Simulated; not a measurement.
# A Hubbard U under G0W0: BaTiO3 (Barioperovskite)

Aim: G0W0 for BaTiO3 (Barioperovskite) as the U on Ti d of the start is raised.

Program: an electronic-structure code. Level of theory: G0W0 on a series of starts, plane waves, PAW. Results are calculated unless marked as measured.

Report form: the programs' logs are mostly left out.

## 1. The structure

The structure is orthorhombic, space group Amm2 (No. 38). Conventional cell: a = 3.986 Å, b = 5.674 Å, c = 5.690 Å, α = 90.00°, β = 90.00°, γ = 90.00°. Nearest to Ba lie 12 O at 2.77 to 2.92 Å. Nearest to Ti lie 6 O at 1.93 to 2.09 Å. Nearest to O lie 2 Ti at 2.00 Å and 4 Ba at 2.77 to 2.92 Å. O has 2 Ti at 1.93 to 2.09 Å and 4 Ba at 2.81 to 2.84 Å nearest. Farther neighbours and most contacts between anions are not listed.

The cell and positions come from the Crystallography Open Database and are kept as given unless a step says otherwise. Spin-orbit coupling is left out unless a step names it.

## 2. Start LDA

G0W0 replaces the xc potential by the self-energy, built once from these orbitals. Only a window of levels is corrected, while the sums run over the empty bands that the input names. This step takes PAW set soft_1 files.

This step: G0W0 on LDA, plane waves, PAW; PAW set soft_1.

The input, input.yaml:

```yaml
crystal:
  lattice:
    - [3.9855, 0.0, 0.0]
    - [0.0, 2.8369, 2.84515]
    - [0.0, -2.8369, 2.84515]
  atoms:
    - { symbol: Ba, position: [0.0, 0.0, 0.0] }
    - { symbol: Ti, position: [0.5, 0.5124, 0.5124] }
    - { symbol: O, position: [0.0, 0.4874, 0.4874] }
    - { symbol: O, position: [0.5, 0.50524, 0.99184] }
    - { symbol: O, position: [0.5, 0.99184, 0.50524] }
kpoints:
  mp_grid: { grid: [4, 4, 4] }
hamiltonian:
  xc: lda
  pseudopotentials: { kind: paw, paw: { folder: soft_1 }, xc_functional: pbe }
scf:
  occupations: { method: fixed }
gw:
  n_empty_bands: 268
  ecut_chi: 150.0
  qp_bands: [v2, c2]
  qp_kpoints: band_edges
  screening: { model: contour_deformation }
```

On the command line:

```console
$ dft run input.yaml --threads 4 --pin off --max-ram 138240MiB --backend cuda --events-out ev --progress --plain --runs-dir out --devices 1 --max-vram 26GiB
```

It took 12 s on 1 × NVIDIA H100 80GB HBM3 (shared by 3 runs) with 4 threads of AMD EPYC 7R13 (Zen 3), shared host; peak memory 1.4 GiB; 18 s of CPU time.

Numbers from this step:

```
bands summed                                 : 288
RPA ε∞ on this mesh (eigenvalues)            : 6.497, 6.563, 6.624
plane waves in the screening matrix          : 255
q-points in the mesh                         : 64
G0W0 gap on the mesh                         : 3.416 eV
k of the valence top                         : -0.5, -0.5, -0.5
k of the conduction bottom                   : 0, 0, 0
starting gap on the mesh                     : 1.822 eV
Z at the valence top                         : 0.7103
Z at the conduction bottom                   : 0.7322
least direct G0W0 gap on the computed points : 3.572 eV
```

The gap on the mesh goes from 1.82 eV to 3.42 eV, a correction of +1.59 eV. Between the two edge states, bare exchange in place of the xc potential would open the gap by 12.80 eV, and correlation takes back 11.20 eV.

## 3. Start LDA+U(Ti-d,1)

A Hubbard term shifts the chosen shell in the start, and with it the screening and the orbitals.

This step: G0W0 on LDA+U, plane waves, PAW; PAW set soft_1.

input.yaml, as its differences from that of step 2:

```diff
@@ -15,2 +15,5 @@
   xc: lda
+  hubbard:
+    projectors: ortho-atomic
+    sites: [{ species: Ti, l: d, u_eff: 1.0 }]
   pseudopotentials: { kind: paw, paw: { folder: soft_1 }, xc_functional: pbe }
```

It took 13 s on 1 × NVIDIA H100 80GB HBM3 (shared by 3 runs) with 4 threads; peak memory 1.4 GiB.

This step gave:

```
bands summed                                 : 288
RPA ε∞ on this mesh (eigenvalues)            : 6.340, 6.394, 6.455
plane waves in the screening matrix          : 255
q-points in the mesh                         : 64
G0W0 gap on the mesh                         : 3.353 eV
k of the valence top                         : -0.5, -0.5, -0.5
k of the conduction bottom                   : 0, 0, 0
starting gap on the mesh                     : 1.915 eV
Z at the valence top                         : 0.7131
Z at the conduction bottom                   : 0.7324
least direct G0W0 gap on the computed points : 3.519 eV
```

Against the run with 4×4×4 mesh, 268 empty bands, screening to 150 eV, PAW set soft_1 files on LDA, the gap moves by −0.06 eV, while the start moved by +0.09 eV.

## 4. Start LDA+U(Ti-d,3)

input.yaml, as its differences from that of step 3:

```diff
@@ -17,3 +17,3 @@
     projectors: ortho-atomic
-    sites: [{ species: Ti, l: d, u_eff: 1.0 }]
+    sites: [{ species: Ti, l: d, u_eff: 3.0 }]
   pseudopotentials: { kind: paw, paw: { folder: soft_1 }, xc_functional: pbe }
```

Wall time 15 s (1 × NVIDIA H100 80GB HBM3 (shared by 3 runs) with 4 threads); peak memory 1.4 GiB.

Numbers from this step:

```yaml
bands_summed: 288
rpa_eps_infinity_on_this_mesh_eigenvalues: 6.048, 6.080, 6.143
plane_waves_in_the_screening_matrix: 255
g0w0_gap_on_the_mesh: 3.220 eV
k_of_the_valence_top: -0.5, -0.5, -0.5
k_of_the_conduction_bottom: 0, 0, 0
starting_gap_on_the_mesh: 2.127 eV
least_direct_g0w0_gap_on_the_computed_points: 3.407 eV
```

Against the run with 4×4×4 mesh, 268 empty bands, screening to 150 eV, PAW set soft_1 files on LDA+U(Ti-d,1), the gap moves by −0.13 eV, while the start moved by +0.21 eV.

## 5. Start LDA+U(Ti-d,8)

input.yaml, as its differences from that of step 4:

```diff
@@ -17,3 +17,3 @@
     projectors: ortho-atomic
-    sites: [{ species: Ti, l: d, u_eff: 3.0 }]
+    sites: [{ species: Ti, l: d, u_eff: 8.0 }]
   pseudopotentials: { kind: paw, paw: { folder: soft_1 }, xc_functional: pbe }
```

The job ended after 17 s (1 × NVIDIA H100 80GB HBM3 (shared by 3 runs) with 4 threads; peak memory 1.4 GiB; 33 s of CPU time).

Numbers from this step:

```yaml
bands_summed: 288
rpa_eps_infinity_on_this_mesh_eigenvalues: 5.447, 5.459, 5.522
plane_waves_in_the_screening_matrix: 255
g0w0_gap_on_the_mesh: 2.874 eV
k_of_the_valence_top: -0.5, -0.5, -0.5
k_of_the_conduction_bottom: 0, 0, 0
starting_gap_on_the_mesh: 2.844 eV
least_direct_g0w0_gap_on_the_computed_points: 3.115 eV
```

Against the run with 4×4×4 mesh, 268 empty bands, screening to 150 eV, PAW set soft_1 files on LDA+U(Ti-d,3), the gap moves by −0.35 eV, while the start moved by +0.72 eV.

## 6. The series

All with 4×4×4 mesh, 268 empty bands, screening to 150 eV, PAW set soft_1 files. Times are wall times on 1 × NVIDIA H100 80GB HBM3 (shared by 3 runs) with 4 threads of AMD EPYC 7R13 (Zen 3), shared host, good to a factor of about two.

| U on Ti d (eV) | starting gap (eV) | G0W0 gap (eV) | shift (eV) | mean RPA ε∞ | time |
| --- | --- | --- | --- | --- | --- |
| 0 | 1.82 | 3.42 | +1.59 | 6.56 | 12 s |
| 1 | 1.92 | 3.35 | +1.44 | 6.40 | 13 s |
| 3 | 2.13 | 3.22 | +1.09 | 6.09 | 15 s |
| 8 | 2.84 | 2.87 | +0.03 | 5.48 | 17 s |

## 7. What came out

- LDA: start 1.82 eV, G0W0 3.42 eV
- LDA+U(Ti-d,1): start 1.92 eV, G0W0 3.35 eV
- LDA+U(Ti-d,3): start 2.13 eV, G0W0 3.22 eV
- LDA+U(Ti-d,8): start 2.84 eV, G0W0 2.87 eV
- known limits: not at the basis limit; no spin-orbit coupling; coarse k mesh

From 0 to 8 eV the starting gap changes by +1.02 eV and the G0W0 gap by −0.54 eV, while the mean ε∞ goes from 6.56 to 5.48. At 8 eV the correction is only +0.03 eV: that start nearly reproduces itself. Bands and cutoff are finite, so the gap is not at the basis limit. The miss can reach some tenths of an eV and take either sign; the mesh is an error of its own. The 4×4×4 mesh is coarse for this cell (its supercell is 16 Å along the shortest edge). The RPA ε∞ on it, from the LDA start, is 6.50, 6.56 and 6.62; such meshes misread the long-range screening, most where the gap is narrow. The many-body steps are scalar-relativistic: spin-orbit coupling is not in them.

[Paths, hosts, dates, memory and timing lines, banners, echoed tables and standing remarks are left out of the program output.]

[Logs are printed without paths, hosts, clocks, repeated set-up lines and the standing remarks that a program may print on its own settings, such as how far it seeks lower states.]

[Runs of the session that timed out or met a known fault of the program may be left out.]

[Cells called generated may have been cut or substituted from an entry of the Crystallography Open Database or the Materials Project.]

[Hosts, paths, dates, database ids (printed as entryN), source tags and the programs' standing remarks are cut or masked in the printed files.]
